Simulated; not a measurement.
# SiO2 (P3_121): Cu_Si, q = +1, part 2 of 2

One charge state (+1) of a substitutional impurity in SiO2 (P3_121), run in a cell of 72 host atoms with 1 Si taken out and 1 Cu put in.

Plane-wave PAW DFT, r2SCAN; relaxation and single points of a defect supercell at fixed charge in a uniform background.

So far: Starting point; Geometry, r2SCAN.

## Step 2: Geometry, r2SCAN (continued)

Level of this step: plane-wave PAW DFT, r2SCAN; relaxation of all atoms of a defect supercell at fixed charge in a uniform background; PAW set soft_1.

Relaxation path:

```tsv
step	energy less that of the first step (eV)	largest force component (eV/Å)
1	0.0000	5.8833
2	-2.7504	3.3374
3	-4.4115	1.4950
4	-4.7856	0.3164
5	-4.8233	0.2463
6	-4.8383	0.1561
7	-4.8463	0.1259
8	-4.8491	0.0239
9	-4.8491	0.0301
10	-4.8491	0.0240
11	-4.8491	0.0294
12	-4.8493	0.0133
```

Relaxation steps 9, 11 were tried and not accepted.

The atoms that moved most (Å, from the sites as typed, ahead of the random displacement, the mean shift of all atoms taken out):

```tsv
atom	dx	dy	dz	length
O16	-0.099	0.169	0.278	0.340
O4	0.192	-0.014	-0.269	0.331
O14	-0.257	0.140	-0.039	0.296
O9	0.249	-0.152	0.033	0.294
Si38	0.160	-0.118	-0.077	0.213
Si30	-0.179	0.081	0.074	0.210
O40	0.177	-0.049	-0.087	0.203
O34	-0.126	0.131	0.084	0.201
```

The largest force component ends at 0.0133 eV/Å, within the tolerance of 0.02 eV/Å. The energy fell by 4.85 eV, counted from the randomly displaced start.

Neighbours of Cu10 at the end:

```tsv
atom	distance (Å)
O9	1.765
O14	1.766
O16	1.779
O4	1.781
Si12	3.088
Si2	3.089
Si30	3.218
Si38	3.219
```

## Step 3: Levels and charges at this geometry

The relaxed structure is kept and the sampling changed to a 2×2×2 shifted mesh. This run also reports how far each state near the gap is spread.

The sampling is now a 2×2×2 shifted mesh.

File qp1.point/input.yaml:

```yaml
crystal:
  checkpoint: "../qp1.relax.run"
  host: checkpoint
total_charge: 1
basis:
  ecutwfc: 500
  xc_grid: 2
hamiltonian:
  xc: r2scan
  pseudopotentials: { kind: paw, paw: { folder: soft_1 } }
kpoints:
  mp_grid: { grid: [2, 2, 2], shift: [0.5, 0.5, 0.5] }
scf:
  occupations: { method: fermi_dirac, width: 0.01 }
  max_iter: 60
output:
  forces: true
  eigenvalues: true
  charged_corrections:
    epsilon: [2.49, 2.49, 2.52]
    static_epsilon: [4.64, 4.64, 4.86]
    defect_position: [0.265514, 0.265514, 0.5]
  eigenstates: { localisation: true }
  populations: true
  band_densities: [{ bands: [v1, v1] }, { bands: [c1, c1] }]
  write_density: true
  write_potential: true
  volumetric_format: npy
checkpoint:
  read: "../qp1.relax.run"
  write: "../qp1.point.run"
  compress: false
  write_wavefunctions: false
  write_every: 100000
```

Started as:

```console
$ dft run input.yaml --threads 4 --pin off --max-ram 15073MiB --backend cpu --events-out ev --progress --plain --runs-dir out
```

Numbers of over 12 decimals in the logs are rounded to 6 here.

What it wrote:

```text
[...]
crystal.checkpoint: the structure is that of <dir>, a `relax` run, at its step 12: its result, under r2scan at a charge of 1 e; 72 atoms read, 0 with a starting moment; crystal.structure_sha256 for this input is
[...]
Crystal: 72 atoms, lattice volume = 908.797 Å³
Basis set: ecut = 500 eV, 23025 PW (Γ), exchange–correlation on 144×144×160 points (8 copies of the dense FFT grid, shifted against one another)
Bands: 271, of which v1, the nominal top of the filled ones, is band 199 counted from 1 (198 counted from 0)
Symmetry: 1 space group operations
[...]
k-points: 4 of 8 (time reversal used)
[...]
Stability of the state it starts from, as read at its close in the unpolarized treatment: not read negative (Ritz values of 1 − χ₀K, real part plus size of imaginary part, from 0.98 to 1.5, by its mixing steps under no symmetry)
[...]
SCF iter  10: F=-48705.717458 eV  HF=-48705.717458 eV  |F-HF|=8.37e-9  |Δ(HF+E_count)|=   6.42e-8  Δρ=3.35e-6  dr2=9.73e-8  dr2_τ=6.39e-9  ethr=2.51e-11  ⟨swp⟩=11.0  Hψ=8080  notcnv=0
SCF 1 converged in 10 iterations: F = -48705.717458 eV  dr2 = 9.73e-8
[...]
SCF converged after 10 iterations
Free energy (F): -48705.717458 eV
[...]
Internal energy: -48705.717444 eV  (E = F + TS)
E sigma→0 (E₀):  -48705.717451 eV
Entropy (-TS):   -0.000014 eV (-0.000 meV/atom)
Fermi energy:    2.157957 eV
[...]
--- Forces (eV/Å), atoms counted from 1 ---
  atom   1  Si    -0.00239755     0.00929632    -0.00588402
  atom   2  Si    -0.03068502    -0.01174560     0.01738305
  [... 1 atom left out ...]
  atom   4  O      0.01292562     0.00765506     0.00974257
  [... 4 atoms left out ...]
  atom   9  O      0.00507470    -0.00748093    -0.00532418
  atom  10  Cu    -0.00144863     0.00101533    -0.01153463
  [... 1 atom left out ...]
  atom  12  Si     0.00192858     0.00760488    -0.00773606
  [... 1 atom left out ...]
  atom  14  O     -0.01190516     0.00264501     0.01177237
  [... 1 atom left out ...]
  atom  16  O      0.00020798    -0.01137874    -0.00347867
  [... 13 atoms left out ...]
  atom  30  Si     0.00297141    -0.01148265    -0.01637901
  [... 7 atoms left out ...]
  atom  38  Si    -0.00588150     0.01179258    -0.00055142
  [... 6 atoms left out ...]
  atom  45  O      0.00010390    -0.00417992    -0.00391496
  [... 27 atoms left out ...]
  max |Σ_I F_I| component: 5.97e-4 eV/Å
[...]
F Makov-Payne    = n/a  (the rows are of the electrons' constant alone; dft place-levels tells what screens the charge)
[...]
--- Band table (eV) ---
[...]
[... further k-points left out ...]
--- Löwdin populations: 72 sites ---
  site symbol       q [e]
     0     Si      2.1902
     1     Si      2.2149
  [... 1 atom left out ...]
     3      O      6.6601
  [... 4 atoms left out ...]
     8      O      6.6908
     9     Cu     17.3788
  [... 1 atom left out ...]
    11     Si      2.2149
  [... 1 atom left out ...]
    13      O      6.6910
  [... 1 atom left out ...]
    15      O      6.6594
  [... 13 atoms left out ...]
    29     Si      2.1997
  [... 7 atoms left out ...]
    37     Si      2.1997
  [... 6 atoms left out ...]
    44      O      6.7762
  [... 27 atoms left out ...]
  spilling = 0.013027 (of n_electrons = 398.000000)
--- Band densities, each state counted as filled ---
  window                                       electrons  max residual (eV)  cut levels
  bands: [v1, v1]                               2.000000             1.5e-9           0
  bands: [c1, c1]                               2.000000             2.2e-5           0
```

Elapsed: 2 min, on 4 threads of Arm Neoverse V2, shared host; peak memory 5.6 GiB; 7.7 min of CPU time.

Under r2SCAN at a 2×2×2 shifted mesh the largest force component on this structure is 0.03 eV/Å.

States next to the filling edge at the first k-point, on the run's own zero (eigenstates.tsv). The participation number counts the atoms that a state is spread over, of 72; bands count from 0.

```tsv
spin	band	energy (eV)	occupation	participation	largest share on	share
both	193	1.918	2.00	29.3	O14	0.07
both	194	1.935	2.00	33.4	O23	0.06
both	195	1.945	2.00	36.7	O61	0.05
both	196	1.983	2.00	35.3	O68	0.05
both	197	2.022	2.00	29.4	O68	0.09
both	198	2.055	2.00	29.0	O58	0.08
both	199	2.263	0.00	7.8	Cu10	0.25
both	200	2.614	0.00	5.6	Cu10	0.32
both	201	9.501	0.00	66.8	O16	0.02
both	202	10.222	0.00	58.1	O4	0.03
both	203	10.230	0.00	59.8	O32	0.03
```

Under r2SCAN at the first k-point of a 2×2×2 shifted mesh, the highest filled state is spread over 29 of 72 atoms, and the lowest empty one, 0.21 eV above it, is spread over 8 of 72 atoms.

Valence electrons by atom (Löwdin), nearest atoms first, with the excess over far atoms of the same element, which can also hold differences between inequivalent host sites (the log counts sites from 0):

```tsv
atom	distance from the centre (Å)	electrons	excess
Cu10	0.10	17.379	-
O4	1.73	6.660	-0.123
O16	1.73	6.659	-0.124
O14	1.81	6.691	-0.092
O9	1.82	6.691	-0.093
Si2	3.04	2.215	0.023
Si12	3.04	2.215	0.023
Si30	3.24	2.200	0.008
```

Smooth density of the highest filled band in the ac plane at fractional y = 0.266, through the centre, with atoms of Si and O and Cu within 0.45 Å of it.

Ten steps, logarithmic in the rise over the least value, from '_' (-0.01 × 1e-2 Å⁻³) to '@' (4.57 × 1e-2 Å⁻³), each cell a mean:
```
--..__..::....____..--**##++::____..::::..____::++@@@@##
::__..--==--::..__..--****==..__::==****==..__::++%%%%++
____..--++++==..__..--==::..__..--**%%%%**--__..==++==::
____..::====--..____......______::==****==::____..::::..
________..::..______________..::....::--::..____________
......______________________..----::____________________
----::..______________....::--====--..________________..
::::::..______............::::----::..__......________..
......________..::....__..........______........______..
______________......____________________........________
____________..--++--..________________________..________
__________..**@@@@++....--::..__________________....::..
..________..++%%**::__==##**::________________..--****--
______..::::....____..==##**::____..::--::..__..--**##--
______::==**==::____..::::::..__..::==++==::____..::::..
______::++**==::________..______..::--==--..____________
______..::--::..____________________........____________
..::....__....______________........____________________
::::::..__________________..------..__________________..
::::..________....______....----::..________......__....
....__________......______........________..::::..______
______________......______________________..::::..______
..____________________......________________....__..::..
::__________________::--==--..________________..--++**==
```
Columns run along a (9.8 Å), rows up along c (10.8 Å). Atoms in or near the plane, at fractional coordinates: Si at (0.27, 0.00), Si at (0.01, 0.33), O at (0.44, 0.44), Cu at (0.28, 0.50), Si at (0.00, 0.84), O at (0.43, 0.94), Si at (0.76, 0.00), Si at (0.51, 0.33), O at (0.94, 0.45), Si at (0.77, 0.50), Si at (0.50, 0.83), O at (0.93, 0.95).

Smooth density of the lowest empty band in the ac plane at fractional y = 0.266, through the centre, with atoms of Si and O and Cu within 0.45 Å of it.

Values in units of 1e-1 Å⁻³, 13 rows by 16 columns, each cell a mean:
```
0.0 0.0 0.0 0.0 0.0 0.0 0.1 0.0 0.0 0.0 0.0 0.0 0.0 0.0 0.0 0.0
0.0 0.0 0.0 0.0 0.0 0.0 0.0 0.0 0.0 0.0 0.0 0.0 0.0 0.0 0.0 0.0
0.0 0.0 0.0 0.0 0.0 0.0 0.0 0.0 0.0 0.0 0.0 0.0 0.0 0.0 0.0 0.0
0.0 0.0 0.0 0.0 0.0 0.0 0.0 0.0 0.0 0.0 0.0 0.0 0.0 0.0 0.0 0.0
0.0 0.0 0.0 0.0 0.0 0.0 0.0 0.0 0.0 0.0 0.0 0.0 0.0 0.0 0.0 0.0
0.0 0.0 0.0 0.3 1.1 0.3 0.0 0.0 0.0 0.0 0.0 0.0 0.0 0.0 0.0 0.0
0.0 0.0 0.0 1.2 9.0 0.5 0.1 1.4 0.3 0.0 0.0 0.0 0.0 0.0 0.0 0.1
0.0 0.0 0.2 0.3 0.2 0.1 0.8 1.0 0.1 0.0 0.0 0.0 0.0 0.0 0.1 0.0
0.0 0.1 0.4 0.2 0.0 0.0 0.1 0.1 0.0 0.0 0.0 0.1 0.0 0.0 0.0 0.0
0.0 0.0 0.1 0.1 0.0 0.0 0.0 0.0 0.0 0.0 0.0 0.0 0.0 0.0 0.0 0.0
0.0 0.0 0.0 0.0 0.0 0.0 0.0 0.0 0.0 0.0 0.0 0.0 0.0 0.0 0.0 0.0
0.0 0.0 0.0 0.0 0.0 0.0 0.0 0.0 0.0 0.0 0.0 0.0 0.0 0.0 0.0 0.0
0.0 0.0 0.0 0.0 0.0 0.0 0.0 0.0 0.0 0.0 0.0 0.0 0.0 0.0 0.0 0.0
```
Columns run along a (9.8 Å), rows up along c (10.8 Å). Atoms in or near the plane, at fractional coordinates: Si at (0.27, 0.00), Si at (0.01, 0.33), O at (0.44, 0.44), Cu at (0.28, 0.50), Si at (0.00, 0.84), O at (0.43, 0.94), Si at (0.76, 0.00), Si at (0.51, 0.33), O at (0.94, 0.45), Si at (0.77, 0.50), Si at (0.50, 0.83), O at (0.93, 0.95).

Electrostatic potential energy in the ac plane at fractional y = 0.266, through the centre, with atoms of Si and O and Cu within 0.45 Å of it. With pseudopotentials it is smooth inside the atoms' cores, unlike the true potential.

Values in eV, 13 rows by 16 columns, each cell a mean:
```
  3   5  -4 -19 -22 -17 -29 -18   4   6  -2 -17 -22 -16 -31 -21
-24 -14 -18  -8   5   5  -7 -21 -24 -14 -13  -3   5   6  -6 -22
-24 -12   5   9  10   9   4 -17 -25 -15   5   9  10   9   3 -18
  2   6   9  10  10  10   8   5   1   5   9  10  10  10   8   5
 10  10   9   8   7   8   9  10  10  10   9   8   8   8   9  10
 10   9   7  -7 -19  -7   7  10  10   9   6  -6 -17  -8   6   9
  7   8   4 -24 -33 -25 -12 -15   5   8   4 -21 -18 -24 -17 -13
-10  -1  -3 -10 -10  -1 -17 -28  -9   0  -5 -12 -10  -4 -20 -26
-26 -22  -8  -6   8   9   5 -14 -29 -23  -3   1   8   8   3 -21
-15  -4   6   9  10  10   7  -2 -16  -7   6   9  10   9   6  -5
  7   8   9  10  10  10  10   9   6   7   9   9   9  10   9   9
 10   9   8   4   0   4   8  10  10   9   7   3  -1   4   8  10
 10   9   3 -21 -21 -18   3   9  10   9   2 -22 -20 -18   1   7
```
Columns run along a (9.8 Å; values clipped at the 3rd and 97th percentile), rows up along c (10.8 Å). Atoms in or near the plane, at fractional coordinates: Si at (0.27, 0.00), Si at (0.01, 0.33), O at (0.44, 0.44), Cu at (0.28, 0.50), Si at (0.00, 0.84), O at (0.43, 0.94), Si at (0.76, 0.00), Si at (0.51, 0.33), O at (0.94, 0.45), Si at (0.77, 0.50), Si at (0.50, 0.83), O at (0.93, 0.95).

From the caveats of place-levels on the r2SCAN run of this state at a 2×2×2 shifted mesh, each cut to its opening words:

- charge +1: its displacements don't fall off away from the defect: farther atoms stand 0.048 Å off the host's places

## Step 4: Outcome

| Item | Value |
| --- | --- |
| charge | +1 |
| total moment | none, the run has no spin polarisation |
| energy over the lowest state of this charge, uncorrected | 0.46 eV |
| energy gained in the first finished relaxation of this state as set up | 4.85 eV, from the randomly displaced start |
| largest displacement from the ideal sites | 0.34 Å |
| neighbours of Cu10 | O 1.76, O 1.77, O 1.78, O 1.78, Si 3.09, Si 3.09 Å |
| move of Cu10 off its site | 0.10 Å |
| highest filled state at the first k-point | spread over 29 of 72 atoms |
| lowest empty state at the first k-point | 0.21 eV above it, spread over 8 of 72 atoms |

In words: At charge +1 the cell relaxes by 4.85 eV from its start (a figure that depends in part on that start) in its first finished relaxation; after the last one (r2SCAN) atoms stand up to 0.34 Å from the ideal sites; at the first k-point the highest filled state is spread over 29 of 72 atoms and the lowest empty one lies 0.21 eV above it. place-levels (r2SCAN) holds charge +1 at 4 μB (lowest), 2 μB (0.18 eV over the lowest) and 0 μB (0.44 eV over the lowest), and puts (+1/0) at 0.00 eV (with band filling) above the valence top, with a gap of 6.60 eV. Another run of this charge, with another spin or start, lies 0.46 eV lower under r2SCAN at a 2×2×2 shifted mesh, so this is not the ground state. The energy fell by 4.849 eV from the randomly displaced start; against the sites as typed, O16 ends farthest off, by 0.34 Å, once the mean shift is taken out. Limits: r2SCAN makes the gap too small and tends to spread out bound carriers.

[Logs are printed without paths, hosts, clocks, repeated set-up lines and the standing remarks that a program may print on its own settings, such as how far it seeks lower states.]

[Hosts, paths, dates, database ids (printed as entryN), source tags and the programs' standing remarks are cut or masked in the printed files.]

[A defect's name tells the site on which it was built; relaxed atoms can leave that site.]

[For some hosts the program warned that the k-mesh of the response run may be too coarse for force constants and the static dielectric constant; such warnings are not shown here.]
